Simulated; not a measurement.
# Charge state +1 of V_C (site 1) in SiC (P6_3mc), part 2 of 2

How does the lattice of SiC (P6_3mc) respond to V_C (site 1) at charge +1, and which states lie at the filling edge? The model is a cell of 108 host atoms with 1 C taken out.

Plane-wave PAW DFT, r2SCAN; relaxation and single points of a defect supercell at fixed charge in a uniform background.

So far: The structure; Relaxing the atoms, r2SCAN.

### Step 3. Single point

Level of this step: plane-wave PAW DFT, r2SCAN; single point of a charged defect supercell on the structure relaxed with r2SCAN; PAW set soft_1.

Defect states can disperse in a cell of this size, so the energy is taken again at a 2×2×2 shifted mesh, on the relaxed structure. This run also reports how far each state near the gap is spread, and the spin density at the nuclei.

The sampling is now a 2×2×2 shifted mesh.

Contents of qp1_M1.point/input.yaml:

```yaml
crystal:
  checkpoint: "../qp1_M1.relax.run"
  host: checkpoint
total_charge: 1
basis:
  ecutwfc: 500
  xc_grid: 2
hamiltonian:
  xc: r2scan
  pseudopotentials: { kind: paw, paw: { folder: soft_1 } }
kpoints:
  mp_grid: { grid: [2, 2, 2], shift: [0.5, 0.5, 0.5] }
magnetization:
  spin_polarized: true
  initial_magnetization: 1
  spin_locking: { lock_magnetization: hard }
scf:
  occupations: { method: fermi_dirac, width: 0.01 }
  max_iter: 60
output:
  forces: true
  eigenvalues: true
  charged_corrections:
    epsilon: [7.09, 7.09, 7.35]
    static_epsilon: [10.43, 10.43, 10.95]
    defect_position: [0.555556, 0.444444, 0.541528]
  eigenstates: { localisation: true }
  populations: true
  efg: {}
checkpoint:
  read: "../qp1_M1.relax.run"
  write: "../qp1_M1.point.run"
  compress: false
  write_wavefunctions: false
  write_every: 100000
```

Command:

```bash
$ dft run input.yaml --threads 4 --pin off --max-ram 15073MiB --backend cpu --events-out ev --progress --plain --runs-dir out
```

Numbers of over 12 decimals in the logs are rounded to 6 here.

The program printed:

```text
[...]
crystal.checkpoint: the structure is that of <dir>, a `relax` run, at its step 6: its result, under r2scan at a charge of 1 e; 107 atoms read, 0 with a starting moment; crystal.structure_sha256 for this input is
[...]
Crystal: 107 atoms, lattice volume = 1116.095 Å³
Basis set: ecut = 500 eV, 28399 PW (Γ), exchange–correlation on 144×144×240 points (8 copies of the dense FFT grid, shifted against one another)
Bands: 321, of which v1, the nominal top of the filled ones, is band 214 counted from 1 (213 counted from 0)
Symmetry: 1 space group operations
[...]
k-points: 4 of 8 (time reversal used)
[...]
Stability of the state it starts from, as read at its close in the collinear treatment: not read, because the mixer in use, unlike msr1, does not test its closes by its own steps (another_mixer); its run was given moments
Starting moments: Σ|m| = 1 μB on 107 of 107 sites; this step starts from the density that it was given
[...]
SCF iter  14: F=-47886.225784 eV  HF=-47886.225784 eV  |F-HF|=5.09e-11  |Δ(HF+E_count)|=   9.46e-9  Δρ=4.04e-7 (↑4.04e-7 ↓3.55e-7)  dr2=4.97e-9  dr2_τ=1.74e-11  dr2_m=2.67e-10  M=1.000 μB ∫|m|=1.130 μB  ethr=2.68e-12  ⟨swp⟩=4.0  Hψ=5958  notcnv=0
SCF 1 converged in 14 iterations: F = -47886.225784 eV  dr2 = 4.97e-9
[...]
this state was not tested for a lower state beside it, because the mixer in use, unlike msr1, does not test its closes by its own steps (another_mixer; see scf.mixing.algorithm and scf.lower_state_search)
SCF converged after 14 iterations
Magnetization: 1.0000 μB (214.0000 up, 213.0000 down)
Absolute magnetization: 1.1334 μB (∫|ρ↑−ρ↓|, with the PAW one-centre terms)
[...]
Per-site moments (μB) at R_I (Å): [(4.784535783463506e-5, 0.775215), (0.000161105, 0.774901), (0.00117206, 0.775008), [... 104 left out ...]
Free energy (F): -47886.225784 eV
[...]
Internal energy: -47886.225784 eV  (E = F + TS)
E sigma→0 (E₀):  -47886.225784 eV
Entropy (-TS):   -0.000000 eV (-0.000 meV/atom)
Fermi energy:    11.154347 (↑ 11.170034, ↓ 10.290763) eV
[...]
--- Forces (eV/Å), atoms counted from 1 ---
  atom   1  Si     0.06332351    -0.01133125     0.05224889
  atom   2  Si    -0.00100973    -0.00188662    -0.01304073
  [... 44 atoms left out ...]
  atom  47  C     -0.05701532    -0.03981355     0.00708540
  [... 3 atoms left out ...]
  atom  51  Si    -0.38734058    -0.18814197     0.12816269
  [... 1 atom left out ...]
  atom  53  Si    -0.19088827     0.35068203     0.09867650
  [... 2 atoms left out ...]
  atom  56  C      0.09348233    -0.02140141     0.07012171
  atom  57  C     -0.08534631     0.11854739     0.17698711
  [... 12 atoms left out ...]
  atom  70  C      0.07665234    -0.06864427    -0.00488762
  [... 17 atoms left out ...]
  atom  88  Si     0.10795247     0.25014327    -0.32134708
  [... 2 atoms left out ...]
  atom  91  C      0.16707443    -0.17075761    -0.15984672
  atom  92  C      0.01401714     0.05566293    -0.07655352
  [... 7 atoms left out ...]
  atom 100  Si    -0.11923190    -0.15382267    -0.46040665
  [... 7 atoms left out ...]
  max |Σ_I F_I| component: 8.46e-2 eV/Å
--- PAW observables at the nuclei: V_zz in 10²¹ V/m², potentials from the cell's mean, atoms counted from 1 ---
  [... 92 lines on atoms farther from the defect left out ...]
  atom  47  C  V_zz =    +1.052466   η = 0.2383   by run symmetry: allowed
            electrostatic potential = -417.986706 V   contact ρ = 865.678626 e/Å³   contact ρ_s (e/Å³): all electrons +0.016377, valence +0.016869
  [... 6 lines on atoms farther from the defect left out ...]
  atom  51  Si V_zz =    +6.351328   η = 0.1261   by run symmetry: allowed
[...]
atom  53  Si V_zz =    +5.067632   η = 0.2186   by run symmetry: allowed
[...]
atom  56  C  V_zz =    +1.036732   η = 0.0883   by run symmetry: allowed
[...]
atom  57  C  V_zz =    +0.646621   η = 0.4286   by run symmetry: allowed
[...]
atom  70  C  V_zz =    +1.065790   η = 0.2986   by run symmetry: allowed
[...]
atom  88  Si V_zz =    +6.306221   η = 0.1413   by run symmetry: allowed
[...]
atom  91  C  V_zz =    +0.752064   η = 0.1368   by run symmetry: allowed
[...]
atom  92  C  V_zz =    +0.957077   η = 0.2265   by run symmetry: allowed
[...]
atom 100  Si V_zz =    +4.886529   η = 0.3051   by run symmetry: allowed
[...]
F Makov-Payne    = n/a  (the rows are of the electrons' constant alone; dft place-levels tells what screens the charge)
[...]
--- Band table (eV; the first three rows and the last of 8) ---
[...]
[... further k-points left out ...]
--- Löwdin populations: 107 sites ---
  site symbol       q [e]    m [muB]
     0     Si      2.9253     0.0002
     1     Si      2.9285     0.0013
  [... 44 atoms left out ...]
    46      C      4.9411     0.0031
  [... 3 atoms left out ...]
    50     Si      3.1630     0.1304
  [... 1 atom left out ...]
    52     Si      3.1957     0.2258
  [... 2 atoms left out ...]
    55      C      4.9499     0.0003
    56      C      4.9432     0.0141
  [... 12 atoms left out ...]
    69      C      4.9389     0.0007
  [... 17 atoms left out ...]
    87     Si      3.1605     0.0951
  [... 2 atoms left out ...]
    90      C      4.9534     0.0087
    91      C      4.9413     0.0029
  [... 7 atoms left out ...]
    99     Si      3.1977     0.2507
  [... 7 atoms left out ...]
  spilling = 0.010198 (of n_electrons = 427.000000)
```

Run time: 8.9 min. Hardware: 4 threads of Arm Neoverse V2, shared host; peak memory 9 GiB.

Under r2SCAN at a 2×2×2 shifted mesh the largest force component on this structure is 0.46 eV/Å, so it isn't at rest in these settings.

States next to the filling edge at the first k-point, on the run's own zero (eigenstates.tsv). The participation number counts the atoms that a state is spread over, of 107; bands count from 0.

```
spin  band  energy (eV)  occupation  participation  largest share on  share
down   207        8.591        1.00           68.6               C48   0.03
down   208        8.672        1.00           68.3               C58   0.03
down   209        8.766        1.00           74.7              C105   0.03
down   210        8.841        1.00           69.3               C24   0.03
down   211        8.907        1.00           63.3               C71   0.03
down   212        9.033        1.00           69.7               C36   0.03
down   213       11.297        0.00           11.1             Si100   0.20
down   214       11.664        0.00           15.4              Si88   0.14
down   215       11.740        0.00           13.1              Si51   0.21
down   216       12.286        0.00           98.1              Si51   0.02
down   217       12.314        0.00           95.8              Si88   0.02
  up   208        8.655        1.00           67.6               C58   0.03
  up   209        8.753        1.00           73.3              C105   0.03
  up   210        8.834        1.00           68.5               C24   0.03
  up   211        8.900        1.00           62.8               C71   0.03
  up   212        9.024        1.00           68.7               C36   0.03
  up   213       10.496        1.00           10.2             Si100   0.20
  up   214       11.327        0.00           11.7              Si88   0.21
  up   215       11.483        0.00           14.4              Si51   0.16
  up   216       12.244        0.00           96.2              Si51   0.02
  up   217       12.288        0.00           98.8              Si53   0.02
  up   218       12.508        0.00           95.4               Si4   0.02
```

Under r2SCAN at the first k-point of a 2×2×2 shifted mesh, the highest filled state is spin up, spread over 10 of 107 atoms, and the lowest empty one, 0.80 eV above it, is spin down, spread over 11 of 107 atoms.

Valence electrons by atom (Löwdin), nearest atoms first, with the excess over far atoms of the same element, which can also hold differences between inequivalent host sites (the log counts sites from 0):

```
 atom  distance from the centre (Å)  electrons  excess
 Si88                          1.92      3.161   0.224
 Si51                          1.92      3.163   0.227
 Si53                          1.93      3.196   0.259
Si100                          1.96      3.198   0.261
  C92                          3.04      4.941  -0.029
  C47                          3.04      4.941  -0.029
  C56                          3.05      4.950  -0.020
  C91                          3.06      4.953  -0.016
```

The largest moments in the atoms' spheres: Si100 0.05, Si53 0.05, Si51 0.03, Si88 0.02, C11 0.02, C106 0.02 μB.

Contact couplings A = (2/3) μ0 ge μB gN μN ρs / (2S h), for each element's most abundant magnetic isotope:

```
 atom  isotope  distance from the centre (Å)  contact spin density (e/Å³)  A (MHz)
Si100     29Si                          1.96                         1.85   -243.2
 Si53     29Si                          1.93                         1.64   -216.6
 Si51     29Si                          1.92                        0.897   -118.1
 Si88     29Si                          1.92                        0.797   -105.0
  Si5     29Si                          4.74                        0.361    -47.6
  C11      13C                          3.11                        0.200     33.3
 Si17     29Si                          4.74                        0.238    -31.4
 C106      13C                          3.12                        0.181     30.2
  C23      13C                          3.08                        0.148     24.6
 Si76     29Si                          4.74                        0.155    -20.4
```

From the caveats of place-levels on the r2SCAN run of this state at a 2×2×2 shifted mesh, each cut to its opening words:

- charge +1 (1 μB): it parts from the run at its places by a charge that spreads by about 1.5 Å along one vector (1.4 Å or more is wide), by its potential at epsilon [7.09, 7.09, [...]
- charge +1 (1 μB): the host's ions (past the first shell or, of a walk that freed a part, those that it held) aren't shown at rest: they stand up to 0.047 Å off their sites, 0.53 [...]
- charge +1 (1 μB): flagged: stability check not made

### Step 4. What came out

```
charge                                                                 : +1
total moment                                                           : 1.00 μB, locked in the input
energy gained in the first finished relaxation of this state as set up : 4.03 eV, from the randomly displaced start
largest displacement from the ideal sites                              : 0.09 Å
atoms nearest to the centre                                            : Si 1.92, Si 1.92, Si 1.93, Si 1.96, C 3.04, C 3.04, C 3.05, C 3.06, C 3.06, C 3.06, C 3.07, C 3.08, C 3.08, C 3.10 Å
correction by place-levels, image charge and alignment (r2SCAN)        : 0.07 eV
highest filled state at the first k-point                              : spin up, spread over 10 of 107 atoms
lowest empty state at the first k-point                                : 0.80 eV above it, spin down, spread over 11 of 107 atoms
```

In words: At charge +1 the cell relaxes by 4.03 eV from its start (a figure that depends in part on that start) in its first finished relaxation; after the last one (r2SCAN) atoms stand up to 0.09 Å from the ideal sites; at the first k-point the highest filled state is spread over 10 of 107 atoms and the lowest empty one lies 0.80 eV above it. place-levels (r2SCAN) holds charge +1 at 1 μB, and puts (+2/+1) at 1.24 eV and (+1/0) at 1.41 eV above the valence top, with a gap of 2.37 eV. The energy fell by 4.035 eV from the randomly displaced start; against the sites as typed, Si100 ends farthest off, by 0.09 Å, once the mean shift is taken out. Against a neutral run at the same places, place-levels reads the difference in charge as wide (1.49 Å where it is widest against the cell, wide from 1.39 Å); the carrier so read can be that of either run. What this leaves open: r2SCAN makes the gap too small and tends to spread out bound carriers; force components of up to 0.46 eV/Å remain in a run at the final settings.

[Logs are printed without paths, hosts, clocks, repeated set-up lines and the standing remarks that a program may print on its own settings, such as how far it seeks lower states.]

[Hosts, paths, dates, database ids (printed as entryN), source tags and the programs' standing remarks are cut or masked in the printed files.]

[A defect's name tells the site on which it was built; relaxed atoms can leave that site.]

[For some hosts the program warned that the k-mesh of the response run may be too coarse for force constants and the static dielectric constant; such warnings are not shown here.]
